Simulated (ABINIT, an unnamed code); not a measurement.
# BaO (Fm-3m): zone-centre phonons

Aim: the zone-centre modes of BaO (Fm-3m).

Method: DFT LDA, scalar-relativistic, plane waves, PseudoDojo norm-conserving pseudopotentials, in ABINIT 10.8.3.

The database entry behind the starting cell differs from later determinations by our own check (0.1 to 0.3 % short, probably kX units), so it need not match the best structure at ambient conditions.

## 1. The starting structure

The structure is cubic, space group Fm-3m (No. 225). Conventional cell: a = 5.429 Å, b = 5.429 Å, c = 5.429 Å, α = 90.00°, β = 90.00°, γ = 90.00°. Nearest to Ba lie 6 O at 2.71 Å. Nearest to O lie 6 Ba at 2.71 Å. Farther neighbours and most contacts between anions are not listed.

## 2. Relaxation

The harmonic expansion needs vanishing forces, and a free crystal bears no stress, so cell and atoms are brought to rest. Stress is more sensitive to the basis than forces are: the last 3 Ha under the cutoff are smoothed with ecutsm, and the cutoff is raised above that of the later runs.

The starting cell comes from a relaxation made beforehand in the unnamed code (LDA, PseudoDojo NC).

Input file relax.abi:

```
# relaxation
ionmov 2
optcell 2
dilatmx 1.08
ntime 40
tolmxf 1.0d-05
tolvrs 1.0d-14
prtwf 0
prtden 0
chksymtnons 0

# basis, mesh and filling
ecut 44.0
ecutsm 3.0
ngkpt 8 8 8
nshiftk 1
shiftk 0.0 0.0 0.0
istwfk *1
occopt 1
nband 8
nstep 100
diemac 9.0
prtebands 0
prtgsr 0
useylm 1

# cell and atoms
acell 3*1.0 Angstrom
rprim 
    0.0 2.714600834 2.714600834
    2.714600834 0.0 2.714600834
    2.714600834 2.714600834 0.0
ntypat 2
znucl 56 8
natom 2
typat 1 2
xred 
    0.0 0.0 0.0
    0.5 0.5 0.5
pp_dirpath "./pseudo"
pseudos "Ba.upf, O.upf"
```

Launch:

```console
$ OMP_NUM_THREADS=1 mpirun -n 2 abinit relax.abi > relax.log
```

Numbers of over 12 decimals in the logs are rounded to 6 here.

relax.abo, the main output file:

```text
[banners, grids, parts of the stress and lines that vanish by symmetry left out]
- input  file    -> relax.abi
- output file    -> relax.abo
- root for input  files -> relaxi
[...]
Symmetries : space group Fm -3 m (#225); Bravais cF (face-center cubic)
[...]
mpw =        4766          nfft =      110592          nkpt =          29
[...]
== DATASET  1 ==================================================================
[...]
cutoff_energies: {ecut:  44.0, pawecutdg:  -1.0, }
[...]
ETOT  1  -44.609550926435    -4.461E+01 1.823E-01 7.177E+02
 ETOT  2  -44.704814195659    -9.526E-02 2.957E-03 5.148E+02
 ETOT  3  -44.756219761072    -5.141E-02 2.467E-03 2.498E+02
 ETOT  4  -44.778132089038    -2.191E-02 7.076E-04 7.292E+01
 ETOT  5  -44.787580533842    -9.448E-03 1.450E-04 4.005E-01
[...]
At SCF step   19       vres2   =  1.20E-15 < tolvrs=  1.00E-14 =>converged.
[...]
sigma(1 1)= -3.78009443E-05  sigma(3 2)=  0.00000000E+00
  sigma(2 2)= -3.78009443E-05  sigma(3 1)=  0.00000000E+00
  sigma(3 3)= -3.78009443E-05  sigma(2 1)=  0.00000000E+00
[...]
convergence: {deltae: -1.066E-13, res2:  1.198E-15, residm:  3.954E-16, diffor: null, }
etotal    :  -4.47876373E+01
[...]
ETOT  1  -44.787335700773    -4.479E+01 2.298E-07 2.558E+00
[...]
At SCF step   13       vres2   =  7.90E-15 < tolvrs=  1.00E-14 =>converged.
[...]
sigma(1 1)= -2.74496567E-05  sigma(3 2)=  0.00000000E+00
  sigma(2 2)= -2.74496567E-05  sigma(3 1)=  0.00000000E+00
  sigma(3 3)= -2.74496567E-05  sigma(2 1)=  0.00000000E+00
[...]
convergence: {deltae:  4.974E-14, res2:  7.898E-15, residm:  3.897E-17, diffor: null, }
etotal    :  -4.47876673E+01
[...]
ETOT  1  -44.785221838065    -4.479E+01 1.927E-06 1.895E+01
[...]
At SCF step   13       vres2   =  7.51E-15 < tolvrs=  1.00E-14 =>converged.
[...]
sigma(1 1)= -4.95972124E-07  sigma(3 2)=  0.00000000E+00
  sigma(2 2)= -4.95972124E-07  sigma(3 1)=  0.00000000E+00
  sigma(3 3)= -4.95972124E-07  sigma(2 1)=  0.00000000E+00
[...]
convergence: {deltae: -1.194E-12, res2:  7.515E-15, residm:  4.538E-16, diffor: null, }
etotal    :  -4.47877016E+01
[...]
ETOT  1  -44.787700826733    -4.479E+01 8.486E-10 6.255E-03
[...]
ETOT 10  -44.787701642186     6.963E-13 8.954E-17 3.236E-14
 ETOT 11  -44.787701642186    -1.776E-13 1.130E-17 2.377E-17
 At SCF step   11       vres2   =  2.38E-17 < tolvrs=  1.00E-14 =>converged.
[...]
sigma(1 1)= -6.76019192E-09  sigma(3 2)=  0.00000000E+00
  sigma(2 2)= -6.76019192E-09  sigma(3 1)=  0.00000000E+00
  sigma(3 3)= -6.76019192E-09  sigma(2 1)=  0.00000000E+00
[...]
convergence: {deltae: -1.776E-13, res2:  2.377E-17, residm:  1.130E-17, diffor: null, }
etotal    :  -4.47877016E+01
[...]
At Broyd/MD step   4, gradients are converged :
[...]
sigma(1 1)= -6.76019192E-09  sigma(3 2)=  0.00000000E+00
  sigma(2 2)= -6.76019192E-09  sigma(3 1)=  0.00000000E+00
  sigma(3 3)= -6.76019192E-09  sigma(2 1)=  0.00000000E+00
[...]
- sigma(1 1)= -1.98891713E-04  sigma(3 2)=  0.00000000E+00
- sigma(2 2)= -1.98891713E-04  sigma(3 1)=  0.00000000E+00
- sigma(3 3)= -1.98891713E-04  sigma(2 1)=  0.00000000E+00
[...]
fcart     -0.0000000000E+00 -0.0000000000E+00 -0.0000000000E+00
           strten     -6.7601919210E-09 -6.7601919227E-09 -6.7601919219E-09
================================================================================

[key lines of the parts left out:]
pressure_GPa:   1.9889E-04
Total energy (etotal) [Ha]= -4.47877016421863E+01
```

Elapsed: 1.9 min, on 2 MPI ranks of Intel Xeon at 2.70GHz, shared host.

Step by step:

```
step  energy less that of the first step (eV)  largest force (eV/Å)  volume (Å³)
   1                                   0.0000                0.0000        40.01
   2                                  -0.0008                0.0000        40.14
   3                                  -0.0018                0.0000        40.51
   4                                  -0.0018                0.0000        40.52
```

```
conventional cell, symmetrised  before  after  change
                         a (Å)   5.429  5.452  +0.4 %
                         b (Å)   5.429  5.452  +0.4 %
                         c (Å)   5.429  5.452  +0.4 %
              volume (Å³/atom)   20.00  20.26  +1.3 %
```

The relaxed structure:

```xyz
2
Lattice="0.0000 2.7261 2.7261 2.7261 0.0000 2.7261 2.7261 2.7261 0.0000" Properties=species:S:1:pos:R:3 pbc="T T T"
Ba    0.0000    0.0000    0.0000
O     2.7261    2.7261    2.7261
```

This step gave:

```
volume per atom : 20.26 Å³
pressure        : 1.99e-4 GPa
```

The volume changes by +1.3 % from the cell with which this run began.

## 3. Self-consistent run for the response

First-order wavefunctions inherit every error of the ground state, hence the very tight tolvrs. The mesh is shifted off Γ, since shifted meshes converge sums over the zone faster.

Input file gs.abi:

```
# ground state
tolvrs 1.0d-16
prtden 1
prtwf 1

# basis, mesh and filling
ecut 36.0
ngkpt 6 6 6
nshiftk 4
shiftk 
    0.5 0.5 0.5
    0.5 0.0 0.0
    0.0 0.5 0.0
    0.0 0.0 0.5
istwfk *1
occopt 1
nband 8
nstep 100
diemac 9.0
prtebands 0
prtgsr 0
useylm 1

# cell and atoms
acell 3*1.0 Angstrom
rprim 
    0.0 2.726098674 2.726098674
    2.726098674 0.0 2.726098674
    2.726098674 2.726098674 0.0
ntypat 2
znucl 56 8
natom 2
typat 1 2
xred 
    0.0 0.0 0.0
    0.5 0.5 0.5
pp_dirpath "./pseudo"
pseudos "Ba.upf, O.upf"
```

Launch:

```console
$ OMP_NUM_THREADS=1 mpirun -n 2 abinit gs.abi > gs.log
```

gs.abo, the main output file:

```text
[banners, grids, parts of the stress and lines that vanish by symmetry left out]
- input  file    -> gs.abi
- output file    -> gs.abo
- root for input  files -> gsi
[...]
Symmetries : space group Fm -3 m (#225); Bravais cF (face-center cubic)
[...]
mpw =        2832          nfft =       64000          nkpt =          28
[...]
== DATASET  1 ==================================================================
[...]
cutoff_energies: {ecut:  36.0, pawecutdg:  -1.0, }
[...]
ETOT  1  -44.623569978384    -4.462E+01 1.302E-01 3.960E+02
 ETOT  2  -44.703410850539    -7.984E-02 1.878E-02 2.809E+02
 ETOT  3  -44.754200502943    -5.079E-02 4.677E-03 1.507E+02
 ETOT  4  -44.777166919713    -2.297E-02 7.035E-04 4.507E+01
 ETOT  5  -44.787255486029    -1.009E-02 1.550E-04 3.801E-01
[...]
ETOT 20  -44.787349586811     7.816E-14 5.044E-18 4.104E-15
 ETOT 21  -44.787349586811    -7.105E-15 1.106E-19 1.142E-17
 At SCF step   21       vres2   =  1.14E-17 < tolvrs=  1.00E-16 =>converged.
[...]
sigma(1 1)=  1.58971607E-05  sigma(3 2)=  0.00000000E+00
  sigma(2 2)=  1.58971607E-05  sigma(3 1)=  0.00000000E+00
  sigma(3 3)=  1.58971607E-05  sigma(2 1)=  0.00000000E+00
[...]
convergence: {deltae: -7.105E-15, res2:  1.142E-17, residm:  1.106E-19, diffor: null, }
etotal    :  -4.47873496E+01
[...]
sigma(1 1)=  1.58971607E-05  sigma(3 2)=  0.00000000E+00
  sigma(2 2)=  1.58971607E-05  sigma(3 1)=  0.00000000E+00
  sigma(3 3)=  1.58971607E-05  sigma(2 1)=  0.00000000E+00
[...]
- sigma(1 1)=  4.67710615E-01  sigma(3 2)=  0.00000000E+00
- sigma(2 2)=  4.67710615E-01  sigma(3 1)=  0.00000000E+00
- sigma(3 3)=  4.67710615E-01  sigma(2 1)=  0.00000000E+00
[...]
fcart     -0.0000000000E+00 -0.0000000000E+00 -0.0000000000E+00
           strten      1.5897160673E-05  1.5897160673E-05  1.5897160673E-05
================================================================================

[key lines of the parts left out:]
pressure_GPa:  -4.6771E-01
```

It took 26 s on 2 MPI ranks.

Read from the output:

- pressure: -0.4677 GPa

The cell stands at -0.47 GPa: the relaxation ran with a smoothed and higher cutoff and on another k mesh.

## 4. The gap at rest

Empty bands on the ground state's density check that the gap assumed so far is there in this cell.

Input file gap.abi:

```
# empty bands on the ground state's density
iscf -2
getden_filepath "gso_DEN"
tolwfr 1.0d-12
nbdbuf 2
prtwf 0

# basis, mesh and filling
ecut 36.0
ngkpt 8 8 8
nshiftk 1
shiftk 0.0 0.0 0.0
istwfk *1
occopt 1
nband 12
nstep 100
diemac 9.0
prtebands 0
prtgsr 0
useylm 1

# cell and atoms
acell 3*1.0 Angstrom
rprim 
    0.0 2.726098674 2.726098674
    2.726098674 0.0 2.726098674
    2.726098674 2.726098674 0.0
ntypat 2
znucl 56 8
natom 2
typat 1 2
xred 
    0.0 0.0 0.0
    0.5 0.5 0.5
pp_dirpath "./pseudo"
pseudos "Ba.upf, O.upf"
```

Launch:

```console
$ OMP_NUM_THREADS=1 mpirun -n 2 abinit gap.abi > gap.log
```

gap.abo, the main output file:

```text
[banners, grids, parts of the stress and lines that vanish by symmetry left out]
- input  file    -> gap.abi
- output file    -> gap.abo
- root for input  files -> gapi
[...]
Symmetries : space group Fm -3 m (#225); Bravais cF (face-center cubic)
[...]
mpw =        2840          nfft =       64000          nkpt =          29
[...]
== DATASET  1 ==================================================================
[...]
cutoff_energies: {ecut:  36.0, pawecutdg:  -1.0, }
[...]
-outvars: echo values of variables after computation
            acell      1.8897261259E+00  1.8897261259E+00  1.8897261259E+00 Bohr
================================================================================
```

Elapsed: 12 s, on 2 MPI ranks; 23 s of CPU time.

Numbers from this step:

- gap on the k-mesh: 1.699 eV

In this cell the gap on the mesh is 1.7 eV, direct, so fixed occupations hold.

## 5. Zone-centre response

The derivative of the wavefunctions by k comes first, since the response to a field is built on it; then the field and the displacements that symmetry doesn't supply are solved at q = 0.

It reads the wavefunctions written in step 3.

Input file dfpt_gamma.abi:

```
ndtset 2

# common to the responses
getwfk_filepath "gso_WFK"
kptopt 2
nqpt 1
qpt 0.0 0.0 0.0
asr 0
chneut 0

# d/dk
rfelfd1 2
rfdir1 1 1 1
iscf1 -3
tolwfr1 1.0d-20

# displacements, field
rfphon2 1
rfatpol2 1 2
rfdir2 1 1 1
rfelfd2 3
getddk2 1
tolvrs2 1.0d-10
prtwf2 0

# basis, mesh and filling
ecut 36.0
ngkpt 6 6 6
nshiftk 4
shiftk 
    0.5 0.5 0.5
    0.5 0.0 0.0
    0.0 0.5 0.0
    0.0 0.0 0.5
istwfk *1
occopt 1
nband 8
nstep 100
diemac 9.0
prtebands 0
prtgsr 0
useylm 1

# cell and atoms
acell 3*1.0 Angstrom
rprim 
    0.0 2.726098674 2.726098674
    2.726098674 0.0 2.726098674
    2.726098674 2.726098674 0.0
ntypat 2
znucl 56 8
natom 2
typat 1 2
xred 
    0.0 0.0 0.0
    0.5 0.5 0.5
pp_dirpath "./pseudo"
pseudos "Ba.upf, O.upf"
```

Launch:

```console
$ OMP_NUM_THREADS=1 mpirun -n 2 abinit dfpt_gamma.abi > dfpt_gamma.log
```

dfpt_gamma.abo, the main output file:

```text
[banners, grids, parts of the stress and lines that vanish by symmetry left out]
- input  file    -> dfpt_gamma.abi
- output file    -> dfpt_gamma.abo
- root for input  files -> dfpt_gammai
[...]
DATASET    1 : space group Fm -3 m (#225); Bravais cF (face-center cubic)
[...]
nfft =       64000          nkpt =         432
[...]
DATASET    2 : space group Fm -3 m (#225); Bravais cF (face-center cubic)
[...]
nfft =       64000          nkpt =         432
[...]
== DATASET  1 ==================================================================
[...]
cutoff_energies: {ecut:  36.0, pawecutdg:  -1.0, }
[...]
-  8.00000   6.00000  201201                  znucl, zion, pspdat
[...]
Perturbation : derivative vs k along direction   1
[...]
-ETOT  1  -19.239242550582     -1.924E+01 4.601E-01 0.000E+00
 ETOT  2  -19.307513410684     -6.827E-02 1.881E-02 0.000E+00
 ETOT  3  -19.309633945570     -2.121E-03 5.338E-04 0.000E+00
 ETOT  4  -19.309756116596     -1.222E-04 1.317E-04 0.000E+00
 ETOT  5  -19.309765591893     -9.475E-06 4.263E-06 0.000E+00
[...]
At SCF step   22   max residual=  9.99E-21 < tolwfr=  1.00E-20 =>converged.
[...]
Perturbation : derivative vs k along direction   2
[...]
-ETOT  1  -19.239242550312     -1.924E+01 4.601E-01 0.000E+00
[...]
At SCF step   22   max residual=  9.99E-21 < tolwfr=  1.00E-20 =>converged.
[...]
Perturbation : derivative vs k along direction   3
[...]
-ETOT  1  -19.239242550041     -1.924E+01 4.601E-01 0.000E+00
[...]
At SCF step   22   max residual=  9.99E-21 < tolwfr=  1.00E-20 =>converged.
[...]
1        1       1.3893754316   -0.0000000000
     1        2       0.6946877158    0.0000000000
     1        3       0.6946877158   -0.0000000000
     2        1       0.6946877158    0.0000000000
     2        2       1.3893754316    0.0000000000
     2        3       0.6946877158    0.0000000000
     3        1       0.6946877158   -0.0000000000
     3        2       0.6946877158    0.0000000000
     3        3       1.3893754316   -0.0000000000
[...]
== DATASET  2 ==================================================================
[...]
cutoff_energies: {ecut:  36.0, pawecutdg:  -1.0, }
[...]
Perturbation : displacement of atom   1   along direction   1
[...]
-ETOT  1  0.933876     -6.560E+02 2.899E+00 9.787E+01
[...]
At SCF step   12       vres2   =  2.98E-12 < tolvrs=  1.00E-10 =>converged.
[...]
Perturbation : displacement of atom   2   along direction   1
[...]
-ETOT  1   4.198931     -3.136E+03 1.878E+00 3.815E+03
[...]
At SCF step   13       vres2   =  8.95E-12 < tolvrs=  1.00E-10 =>converged.
[...]
Perturbation : homogeneous electric field along direction   1
[...]
-ETOT  1  -75.355037586825     -7.536E+01 3.465E+00 1.467E+04
[...]
ETOT 12  -80.697966539253     -3.070E-10 3.894E-10 1.321E-10
 ETOT 13  -80.697966539298     -4.468E-11 6.021E-11 1.864E-11
 At SCF step   13       vres2   =  1.86E-11 < tolvrs=  1.00E-10 =>converged.
[...]
Dielectric tensor, in cartesian coordinates,
[...]
1    4   1    4         4.3241530120        -0.0000000000
   1    4   2    4         0.0000000000        -0.0000000000
   1    4   3    4         0.0000000000        -0.0000000000
   2    4   1    4         0.0000000000        -0.0000000000
   2    4   2    4         4.3241530120        -0.0000000000
   2    4   3    4         0.0000000000        -0.0000000000
   3    4   1    4         0.0000000000        -0.0000000000
   3    4   2    4         0.0000000000        -0.0000000000
   3    4   3    4         4.3241530120        -0.0000000000
  Effective charges, in cartesian coordinates,
[...]
1    1   1    4         2.7960993413         0.0000000000
   2    1   1    4        -0.0000000000         0.0000000000
   3    1   1    4         0.0000000000         0.0000000000
   1    2   1    4        -2.7952817757         0.0000000000
   2    2   1    4         0.0000000000         0.0000000000
[...]
Effective charges, in cartesian coordinates,
[...]
2    4   1    2         0.0000000000         0.0000000000
   3    4   1    2        -0.0000000000         0.0000000000
   1    4   2    2         0.0000000000         0.0000000000
   2    4   2    2        -2.7952816540         0.0000000000
   3    4   2    2         0.0000000000         0.0000000000
   1    4   3    2        -0.0000000000         0.0000000000
   2    4   3    2         0.0000000000         0.0000000000
   3    4   3    2        -2.7952816540         0.0000000000
  Phonon wavevector (reduced coordinates) :  0.00000  0.00000  0.00000
 Phonon energies in Hartree :
[...]
Phonon frequencies in cm-1    :
-  1.940575E+00  1.940575E+00  1.940575E+00  9.824602E+01  9.824602E+01
-  9.824602E+01
  Phonon at Gamma, with non-analyticity in the
[...]
Phonon energies in Hartree :
[...]
Phonon frequencies in cm-1    :
-  1.940575E+00  1.940575E+00  1.944155E+00  9.824602E+01  9.824602E+01
-  4.034807E+02
  Phonon at Gamma, with non-analyticity in the
[...]
Phonon energies in Hartree :
[...]
Phonon frequencies in cm-1    :
-  1.940575E+00  1.940575E+00  1.944155E+00  9.824602E+01  9.824602E+01
-  4.034807E+02
  Phonon at Gamma, with non-analyticity in the
[...]
Phonon energies in Hartree :
[...]
Phonon frequencies in cm-1    :
-  1.940575E+00  1.940575E+00  1.944155E+00  9.824602E+01  9.824602E+01
-  4.034807E+02
[...]
fcart2     0.0000000000E+00  0.0000000000E+00  0.0000000000E+00
           strten2     0.0000000000E+00  0.0000000000E+00  0.0000000000E+00
================================================================================
```

Elapsed: 19 min, on 2 MPI ranks; 38 min of CPU time.

This step gave:

```yaml
miss_of_the_charge_sum_rule: 8.18e-4 e
largest_acoustic_frequency_at_the_zone_centre_before_the_sum_rule: 1.94 cm⁻¹
highest_optical_zone_centre_mode_no_lo_to_term: 98.25 cm⁻¹
lowest_optical_zone_centre_mode: 98.25 cm⁻¹
mean_high_frequency_dielectric_constant: 4.324
largest_born_charge_in_size_third_of_the_trace: 2.796 e
```

Born charge (rows field, columns displacement), before the sum rule (e), principal values of the symmetric part by kind of site:

```
atom  atoms with these values    low  middle   high   mean
 Ba1                        1   2.80    2.80   2.80   2.80
  O2                        1  -2.80   -2.80  -2.80  -2.80
```

In full for O2:

```
-2.80  0.00  0.00
 0.00 -2.80  0.00
 0.00  0.00 -2.80
```

High-frequency dielectric tensor:

```
4.32 0.00 0.00
0.00 4.32 0.00
0.00 0.00 4.32
```

The acoustic modes at Γ come out as far as 1.9 cm⁻¹ from zero, where they should vanish, a small numerical error; the Born charges miss their sum rule by 8.2e-4 e, which is good.

[end of part 1 of 2]

[Host names and launcher messages were left out of these logs when they were recorded.]

[Logs are printed without paths, hosts, clocks, repeated set-up lines and the standing remarks that a program may print on its own settings, such as how far it seeks lower states.]

[Hosts, paths, dates, database ids (printed as entryN), source tags and the programs' standing remarks are cut or masked in the printed files.]
